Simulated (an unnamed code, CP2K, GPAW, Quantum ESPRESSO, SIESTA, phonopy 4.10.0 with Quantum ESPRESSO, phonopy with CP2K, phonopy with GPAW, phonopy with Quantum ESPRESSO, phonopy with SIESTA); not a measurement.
# CdS (Hawleyite): bases and programs for finite displacements

Wanted: supercells of CdS (Hawleyite) of one size, with several sources of forces.

Program: Quantum ESPRESSO 7.5. Level of theory: DFT PBE, scalar-relativistic, plane waves, JTH PAW pseudopotentials (first level). Results are calculated unless marked as measured.

## (1) The starting structure

It takes space group F-43m (No. 216, cubic). Conventional cell: a = 5.833 Å, b = 5.833 Å, c = 5.833 Å, α = 90.00°, β = 90.00°, γ = 90.00°. Nearest to Cd lie 4 S at 2.53 Å. S has 4 Cd at 2.53 Å nearest. Farther neighbours and most contacts between anions are not listed.

## (2) A probe with smearing

A cheap run with smearing and empty bands tells whether the crystal has a gap, which sets the smearing width and the k meshes later on.

This step: DFT PBE, scalar-relativistic, plane waves, PAW; PAW set soft_1 (unnamed code).

Contents of input.yaml:

```yaml
crystal:
  lattice:
    - [-2.9165, 0.0, 2.9165]
    - [0.0, 2.9165, 2.9165]
    - [-2.9165, 2.9165, 0.0]
  atoms:
    - { symbol: Cd, position: [0.0, 0.0, 0.0] }
    - { symbol: S, position: [0.25, 0.25, 0.25] }
kpoints:
  mp_grid: { grid: [6, 6, 6] }
hamiltonian:
  xc: pbe
  pseudopotentials: { kind: paw, paw: { folder: soft_1 } }
scf:
  occupations: { method: gaussian, width: 0.1 }
output:
  forces: true
  stress: true
  eigenvalues: true
```

Run with:

```sh
$ dft run input.yaml --threads 4 --pin off --max-ram 17408MiB --backend cpu --events-out ev --progress --plain --runs-dir out
```

Numbers of over 12 decimals in the logs are rounded to 6 here.

Output:

```text
Engine: dft, aarch64-unknown-linux-gnu
Pseudopotentials: kind: paw
Pseudopotential: Cd, paw, valence charge 20, recommended cutoff 420 eV (normal), soft_1/Cd.paw
Pseudopotential: S, paw, valence charge 6, recommended cutoff 420 eV (normal), soft_1/S.paw
Functional definition: PBE
  parameter kappa = 0.804
  parameter beta = 0.066725
  exchange = pbe_x(kappa = kappa, mu = beta*pi^2/3)
  correlation = pbe_c(beta = beta)
Crystal: 2 atoms, lattice volume = 49.615 Å³
Basis set: ecut = 420 eV, 941 PW (Γ), exchange–correlation on 60×60×60 points (8 copies of the dense FFT grid, shifted against one another)
Bands: 17, of which v1, the nominal top of the filled ones, is band 13 counted from 1 (12 counted from 0)
Symmetry: 24 space group operations
Space group: F-43m (ITA 216), of the structure as read, at distance tolerance 3.7e-5 Å
k-points: 16 of 216 (time reversal used)
[...]
E_aug_tail   = 0.000342  (compensation charges beyond the density's cutoff)
  E_ewald      = -2704.981299
  E_smearing   = -0.000000  (= −TS)
  E_closure    = 0.000000  (closes the sum)
  Σ components = -9157.876940   (vs F -9157.876940, Δ=0.00e0)
--- Forces (eV/Å), atoms counted from 1 ---
  atom   1  Cd    -0.00000000    -0.00000000    -0.00000000
  atom   2  S      0.00000000     0.00000000     0.00000000
  max |Σ_I F_I| component: 9.14e-17 eV/Å
--- Stress (GPa, compression-positive) ---
        2.874115      -0.000000       0.000000
       -0.000000       2.874115       0.000000
        0.000000       0.000000       2.874115
  P = ⅓ Tr σ = 2.8741 GPa (28.741 kbar)
--- Band table (eV; the first three rows and the last of 16) ---
  k-point 0: bands = [... 9 lower, -0.3313, 6.9120, 6.9120, 6.9120, 8.0554, 13.4384, 13.4384, 13.4384]
  k-point 1: bands = [... 9 lower, -0.3320, 5.4051, 6.7073, 6.7073, 9.2175, 13.0980, 13.7536, 13.7536]
  k-point 2: bands = [... 9 lower, -0.3146, 3.5109, 6.3344, 6.3344, 9.8872, 13.6225, 13.9811, 13.9811]
  k-point 15: bands = [... 9 lower, 0.2557, 3.0007, 4.7399, 4.8024, 11.6359, 12.0120, 15.0831, 15.2799]
[key lines of the parts left out:]
SCF converged after 7 iterations
Free energy (F): -9157.876940 eV
Fermi energy:    7.488432 eV
```

It took 0.94 s on 4 threads of Arm Neoverse V2, shared host; peak memory 0.29 GiB; 1.8 s of CPU time.

Worked out from the results:

```yaml
pressure: 2.874 GPa
gap_on_the_k_mesh: 1.143 eV
volume_per_atom: 24.81 Å³
```

A gap of 1.1 eV opens on this mesh, so the crystal is taken as an insulator; the start stands at 2.9 GPa.

## (3) The level's own cell, Quantum ESPRESSO PBE

A level has its own equilibrium cell, which is sought here; levels that aren't relaxed below take the first one's cell. Plane waves with JTH PAW potentials: the basis doesn't move with the atoms and converges with the cutoff.

This step: DFT PBE, scalar-relativistic, plane waves, JTH PAW pseudopotentials (Quantum ESPRESSO 7.5).

Contents of relax.py:

```python
import os
import numpy as np
from ase.io import read, write
from ase.calculators.espresso import Espresso, EspressoProfile
from ase.constraints import FixSymmetry
from ase.optimize import BFGS
from ase.filters import FrechetCellFilter

def calculator(label):
    return Espresso(profile=EspressoProfile(command='mpirun -n 4 pw.x -nk 4', pseudo_dir=os.path.abspath('pseudo')), directory=label,
                    pseudopotentials={'Cd': 'Cd.upf', 'S': 'S.upf'}, kpts=(8, 8, 8),
                    input_data=dict(ecutwfc=54.0, ecutrho=270.0, occupations='smearing', smearing='gaussian', degauss=0.002, conv_thr=1e-10,
                                    mixing_beta=0.7, electron_maxstep=200, tprnfor=True, tstress=True))

atoms = read('POSCAR')
atoms.set_constraint(FixSymmetry(atoms, symprec=1e-3))
atoms.calc = calculator('relax')
opt = BFGS(FrechetCellFilter(atoms), trajectory='relax.traj')
if not opt.run(fmax=0.002, steps=80):
    raise RuntimeError('relaxation not converged')
print('cell', atoms.cell.cellpar().round(4), 'volume per atom', round(atoms.get_volume() / len(atoms), 4))
```

Contents of POSCAR:

```
Cd S 
 1.0000000000000000
    -2.9165000000000001    0.0000000000000000    2.9165000000000001
     0.0000000000000000    2.9165000000000001    2.9165000000000001
    -2.9165000000000001    2.9165000000000001    0.0000000000000000
 Cd  S  
   1   1
Direct
 -0.0000000000000000  0.0000000000000000 -0.0000000000000000
  0.2500000000000000  0.2500000000000000  0.2500000000000000
```

Run with:

```sh
$ python relax.py
```

Output:

```text
[clock times left out]
Step          Energy          fmax
BFGS:    0    -6099.017663        0.426255
BFGS:    1    -6099.025110        0.337670
BFGS:    2    -6099.039179        0.018517
BFGS:    3    -6099.039333        0.000596
cell [ 4.1882  4.1882  4.1882 60.     60.     60.    ] volume per atom 25.9747
```

Hardware: 4 MPI ranks.

The steps of the relaxation:

```csv
step,energy less that of the first step (eV),volume (Å³)
1,0.0000,49.62
2,-0.0074,50.07
3,-0.0215,51.84
4,-0.0217,51.95
```

```csv
"conventional cell, symmetrised",before,after,change
a (Å),5.833,5.923,+1.5 %
b (Å),5.833,5.923,+1.5 %
c (Å),5.833,5.923,+1.5 %
volume (Å³/atom),24.81,25.97,+4.7 %
```

The relaxed structure:

```
Cd S
1.0
    -2.96154    0.00000    2.96154
     0.00000    2.96154    2.96154
    -2.96154    2.96154    0.00000
Cd S
1 1
Direct
  0.00000 0.00000 0.00000
  0.25000 0.25000 0.25000
```

Numbers from this step:

```yaml
volume_per_atom: 25.97 Å³
```

The cutoff is raised for this step, since the stress converges more slowly than the forces and a low one would shrink the cell.

## (4) Forces on displaced supercells, Quantum ESPRESSO PBE (own cell)

Moving one atom of a 2×2×2 supercell by 0.01 Å and reading all forces gives a row of force constants; symmetry keeps the number of cells small.

Contents of forces.py:

```python
import os
import numpy as np
from ase.io import read, write
from ase.calculators.espresso import Espresso, EspressoProfile
from glob import glob

def calculator(label):
    return Espresso(profile=EspressoProfile(command='mpirun -n 4 pw.x -nk 4', pseudo_dir=os.path.abspath('pseudo')), directory=label,
                    pseudopotentials={'Cd': 'Cd.upf', 'S': 'S.upf'}, kpts=(4, 4, 4),
                    input_data=dict(ecutwfc=40.0, ecutrho=200.0, occupations='smearing', smearing='gaussian', degauss=0.002, conv_thr=1e-10,
                                    mixing_beta=0.7, electron_maxstep=200, tprnfor=True, tstress=False))

forces = []
for name in sorted(glob('POSCAR-*')):
    atoms = read(name, format='vasp')
    atoms.calc = calculator(name.replace('POSCAR', 'disp'))
    forces.append(atoms.get_forces())
    print(name, 'energy', round(atoms.get_potential_energy(), 6), 'eV  largest force', round(float(abs(forces[-1]).max()), 5), 'eV/A', flush=True)
np.save('forces.npy', np.array(forces))
```

Contents of POSCAR:

```
Cd S 
 1.0000000000000000
    -2.9615357000000002    0.0000000000000000    2.9615357000000002
     0.0000000000000000    2.9615357000000020    2.9615357000000007
    -2.9615357000000002    2.9615357000000020    0.0000000000000000
 Cd  S  
   1   1
Direct
 -0.0000000000000000  0.0000000000000000 -0.0000000000000000
  0.2500000000000000  0.2500000000000000  0.2500000000000000
```

Contents of displace.py:

```python
import phonopy
from phonopy.interface.calculator import read_crystal_structure, write_supercells_with_displacements

cell, info = read_crystal_structure('POSCAR', interface_mode='vasp')
ph = phonopy.Phonopy(cell, supercell_matrix=[2, 2, 2], primitive_matrix='P')
ph.generate_displacements(distance=0.01)
write_supercells_with_displacements('vasp', ph.supercell, ph.supercells_with_displacements)
ph.save('phonopy_disp.yaml')
print(len(ph.supercells_with_displacements), 'displaced supercells of', len(ph.supercell), 'atoms')
```

Run with:

```sh
$ python displace.py
$ python forces.py
```

Output:

```text
POSCAR-001 energy -48792.191085 eV  largest force 0.0373 eV/A
POSCAR-002 energy -48792.191009 eV  largest force 0.04806 eV/A
```

Hardware: 4 MPI ranks.

The largest force components lie between 0.037 and 0.048 eV/Å. The forces are taken at 40 Ry, well under the cutoff of the relaxation, so they carry a larger basis error.

## (5) From forces to phonons, Quantum ESPRESSO PBE (own cell)

Forces over shifts give the constants, symmetry fills in the rest, and the drift of the forces is removed so that the acoustic modes vanish at Γ. Only wavevectors that fit the supercell are exact.

Contents of phonons.py:

```python
import numpy as np
import phonopy

ph = phonopy.load('phonopy_disp.yaml', produce_fc=False, is_nac=False)
f = np.load('forces.npy')
ph.forces = f - f.mean(axis=1, keepdims=True)
ph.produce_force_constants()
ph.symmetrize_force_constants()
ph.run_mesh([2, 2, 2], is_gamma_center=True)
for q, w, x in zip(ph.mesh.qpoints, ph.mesh.weights, ph.mesh.frequencies):
    print('q', np.round(q, 4), 'weight', w, 'THz', np.round(x, 3))
ph.run_mesh([15, 15, 15], is_gamma_center=True)
ph.run_thermal_properties(temperatures=[100, 300], cutoff_frequency=0.05)
for t, F, S, C in zip(*ph.thermal_properties.thermal_properties):
    print(f'T {t:.0f} K  F {F:.3f} kJ/mol  S {S:.3f} J/K/mol  Cv {C:.3f} J/K/mol')
```

Run with:

```sh
$ python phonons.py
```

Output:

```text
q [0. 0. 0.] weight 1 THz [-0.    -0.    -0.     6.486  6.486  6.486]
q [-0.5  0.   0. ] weight 4 THz [1.301 1.301 3.928 7.072 7.072 8.465]
q [-0.5 -0.5  0. ] weight 3 THz [1.625 1.625 4.25  7.734 7.734 8.194]
T 100 K  F 4.577 kJ/mol  S 29.681 J/K/mol  Cv 31.550 J/K/mol
T 300 K  F -6.367 kJ/mol  S 74.394 J/K/mol  Cv 46.730 J/K/mol
```

Worked out from the results:

```
share of modes beyond 3i cm⁻¹ on the dense interpolated mesh       : 0
mean frequency                                                     : 164 cm⁻¹
Debye temperature (second moment)                                  : 349 K
logarithmic mean frequency                                         : 131.8 cm⁻¹
lowest frequency on the path                                       : 0 cm⁻¹
highest optical zone-centre mode (no LO-TO term)                   : 216.4 cm⁻¹
lowest optical zone-centre mode                                    : 216.4 cm⁻¹
lowest mode on the q mesh (acoustic ones at the zone centre apart) : 43.41 cm⁻¹
zero-point energy per atom                                         : 30.49 meV
heat capacity at 300 K                                             : 23.37 J/(mol atoms K)
vibrational entropy at 300 K                                       : 37.21 J/(mol atoms K)
```

No LO-TO term; unit eigenvectors of the mass-weighted matrix. The modes at Γ (shares of kinetic energy by element, %):

```csv
mode,frequency (cm⁻¹),symmetry,Cd %,S %
1,0.0,T2,78,22
2,0.0,T2,78,22
3,0.0,T2,78,22
4,216.4,T2,22,78
5,216.4,T2,22,78
6,216.4,T2,22,78
```

Displacements in mode 6 (216.4 cm⁻¹), the largest set to 1:
```
Cd1  0.00 -0.08 -0.29
S2   0.00  0.29  1.00
```

Frequencies (cm⁻¹) at each irreducible wavevector; negative means imaginary. Frequencies by wavevector:

```csv
q (fractions),star,mode 1,mode 2,mode 3,mode 4,mode 5,mode 6
0 0 0,1,0,0,0,216.4,216.4,216.4
-0.5 0 0,4,43.41,43.41,131,235.9,235.9,282.4
-0.5 -0.5 0,3,54.21,54.21,141.8,258,258,273.3
```

Phonopy, no LO-TO term. The phonon branches at the labelled points (cm⁻¹):

```csv
point,branch 1,branch 2,branch 3,branch 4,branch 5,branch 6
Γ,0,0,0,216,216,216
halfway,44,44,106,237,237,245
X,54,54,142,258,258,273
halfway,54,65,138,256,260,273
U,51,84,128,251,262,272
jump to K,51,84,128,251,262,272
halfway,33,63,103,228,240,255
Γ,0,0,0,216,216,216
halfway,32,32,98,226,226,250
L,43,43,131,236,236,282
halfway,50,79,124,244,250,278
W,62,88,123,259,259,271
halfway,58,70,134,258,259,272
X,54,54,142,258,258,273
```

The phonon branches as a text plot (rows in cm⁻¹):

```
    277 |           **********                 *********** ******
    265 |        ***   *****  **              *          ****
    253 |       *************** *           **        ****   ****
    241 |     ***           *******        *     ******
    229 |   ***                *****     ********
    218 |****                     *********
    206 |
    194 |
    182 |
    171 |
    159 |
    147 |            *                                          *
    135 |         *** ****                       ***         ***
    124 |        *        ***                  **   *********
    112 |       *            ***             **
    100 |      *                *           *
     88 |     *           ****   *         *           *****
     76 |    *          **    **  *       *          **     **
     65 |   *          *        *  *                     ******
     53 |       *************    *       *         ******     ***
     41 |  *  **             ***  * *   *    ********
     29 |   **                  ****       **
     18 | **                       **** ***
      6 |**                          ***
         Γ           X  U|K            Γ         L        W     X
```

The phonon density of states has structure finer than the step of the table below, so its rows give means over 10 cm⁻¹, whole bins alone (the curve runs from -10 to 300 cm⁻¹). Peaks (cm⁻¹: height): Cd 52.5: 0.0558, 122.7: 0.0587, 237.9: 0.0094; S 46.6: 0.00906, 253.5: 0.0644, 273.1: 0.0673.

Phonopy on the run's constants, 17x17x17 mesh, Gaussian sigma 2.2 cm-1. Table of phonon density of states by wavenumber; means over each step; values in 1/cm⁻¹/cell:

```csv
wavenumber (cm⁻¹),Cd,S
0,6.5e-5,1.6e-5
10,7.1e-4,2.0e-4
20,0.00315,8.1e-4
30,0.00907,0.00209
40,0.0284,0.00545
50,0.0538,0.00835
60,0.0302,0.00416
70,0.0194,0.00263
80,0.0214,0.00268
90,0.0144,0.00174
100,0.00518,5.1e-4
110,0.0107,7.1e-4
120,0.0408,0.00117
130,0.0274,5.4e-4
140,0.00436,3.4e-5
150,3.4e-5,0
160,0,0
170,0,0
180,0,0
190,0,0
200,0,0
210,6.5e-5,2.4e-4
220,0.00230,0.00935
230,0.00588,0.0293
240,0.00886,0.0554
250,0.00709,0.0618
260,0.00315,0.0456
270,0.00277,0.0471
280,9.7e-4,0.0198
290,5.3e-6,1.7e-4
```

Harmonic thermodynamic functions per atom, summed by phonopy over a mesh off the zone centre; melting is ignored. Thermodynamic functions:

```csv
T (K),F_vib (meV/atom),S (J/mol-atom/K),C_V (J/mol-atom/K)
0,30.49,0,0
50,29.27,6.421,8.911
100,23.71,14.85,15.78
200,1.04,28.05,21.67
300,-33.04,37.21,23.37
400,-75.3,44.04,24.03
500,-123.8,49.44,24.35
600,-177.5,53.9,24.53
700,-235.3,57.69,24.64
800,-296.9,60.98,24.71
900,-361.6,63.9,24.76
1000,-429.2,66.51,24.79
```

The lowest mode on the 2×2×2 mesh, acoustic ones at Γ apart, lies at 43 cm⁻¹.

## (6) Displaced cells, SIESTA PBE SZ

Strictly confined atomic orbitals (SZ) keep the basis small; forces then carry an error of the basis and a ripple from the real-space grid.

This step: DFT PBE, numerical atomic orbitals (SZ), PseudoDojo norm-conserving pseudopotentials converted to PSML (SIESTA 5.4.2).

Contents of forces.py:

```python
import os
import numpy as np
from ase.io import read, write
from ase.units import Rydberg
from ase.calculators.siesta import Siesta
from ase.calculators.siesta.parameters import Species
from glob import glob

def calculator(label):
    return Siesta(label='siesta', directory=label, command='mpirun -n 4 siesta < PREFIX.fdf > PREFIX.out', xc='PBE', basis_set='SZ',
                  energy_shift=0.01 * Rydberg, mesh_cutoff=800 * Rydberg, spin='non-polarized', pseudo_path=os.path.abspath('pseudo'), symlink_pseudos=True,
                  species=[Species(symbol=e, basis_set='SZ', pseudopotential=e + '.psml') for e in ['Cd', 'S']],
                  fdf_arguments={'kgrid.MonkhorstPack': ['4 0 0 0.0', '0 4 0 0.0', '0 0 4 0.0'], 'SCF.DM.Tolerance': 1e-6, 'MaxSCFIterations': 200, 'SCF.MustConverge': True,
                                 'ElectronicTemperature': '0.01 eV', 'SCF.Mixer.Weight': 0.2, 'SCF.Mixer.History': 8, 'Diag.ParallelOverK': True,
                                 'Grid.CellSampling': ['0.5 0.5 0.0', '0.5 0.0 0.5', '0.0 0.5 0.5']})

forces = []
for name in sorted(glob('POSCAR-*')):
    atoms = read(name, format='vasp')
    atoms.calc = calculator(name.replace('POSCAR', 'disp'))
    forces.append(atoms.get_forces())
    print(name, 'energy', round(atoms.get_potential_energy(), 6), 'eV  largest force', round(float(abs(forces[-1]).max()), 5), 'eV/A', flush=True)
np.save('forces.npy', np.array(forces))
```

POSCAR is that of step 4.

displace.py is that of step 4.

Run with:

```sh
$ python displace.py
$ python forces.py
```

Output:

```text
POSCAR-001 energy -40530.260925 eV  largest force 0.05114 eV/A
POSCAR-002 energy -40530.260831 eV  largest force 0.06287 eV/A
```

Numbers from this step:

```yaml
net_force_left_over_by_displaced_cell: 0.00149, 0.00386 eV/Å
```

The largest force components lie between 0.051 and 0.063 eV/Å.

(Part 1 of 3 ends here.)

[Host names and launcher messages were left out of these logs when they were recorded.]

[Logs are printed without paths, hosts, clocks, repeated set-up lines and the standing remarks that a program may print on its own settings, such as how far it seeks lower states.]

[Hosts, paths, dates, database ids (printed as entryN), source tags and the programs' standing remarks are cut or masked in the printed files.]
